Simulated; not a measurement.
Records of electronic-structure calculations.

### SF6 (Im-3m): the cell at rest

It takes space group Im-3m (No. 229, cubic). Conventional cell: a = 6.321 Å, b = 6.321 Å, c = 6.321 Å, α = 90.00°, β = 90.00°, γ = 90.00°. S has 6 F at 1.58 Å nearest. Nearest to F lie 1 S at 1.58 Å. Farther neighbours and most contacts between anions are not listed.

```
S F
1.0
    -3.16046    3.16046    3.16046
     3.16046   -3.16046    3.16046
     3.16046    3.16046   -3.16046
S F
1 6
Cartesian
  0.0000 0.0000 0.0000
  0.0000 0.0000 4.7389
  0.0000 0.0000 1.5820
  1.5820 0.0000 0.0000
  4.7389 0.0000 0.0000
  0.0000 4.7389 0.0000
  0.0000 1.5820 0.0000
```

```yaml
method: DFT PBEsol, scalar-relativistic, plane waves, PAW
program: unnamed code
settings_of_one_run: cutoff 420 eV, 4×4×4 k-mesh, fixed occupations
cost: 4 runs, 22 s in all on 4 threads of Intel Xeon Platinum 8488C (Sapphire Rapids), shared host (the runs of this entry)
notes: Molecules or layers are held here by dispersion, which a functional without a dispersion term lacks, so the volume and the soft modes are poorly fixed (LDA binds such crystals far too tightly, GGAs too loosely).
space_group_after_relaxation_within_0p01_a: Im-3m
lattice_constant_a: 6.321 Å
lattice_constant_b: 6.321 Å
lattice_constant_c: 6.321 Å
volume_per_atom: 18.0 Å³
gap_on_the_k_mesh: 6.44 eV
```

The largest force component left is 0.35 meV/Å and the pressure is 0.009 GPa, within the tolerances set. The cell now holds 18.04 Å³/atom. The relaxation keeps the symmetry of its start, so it says nothing on stability against lower symmetry.

[Logs are printed without paths, hosts, clocks, repeated set-up lines and the standing remarks that a program may print on its own settings, such as how far it seeks lower states.]

[Hosts, paths, dates, database ids (printed as entryN), source tags and the programs' standing remarks are cut or masked in the printed files.]
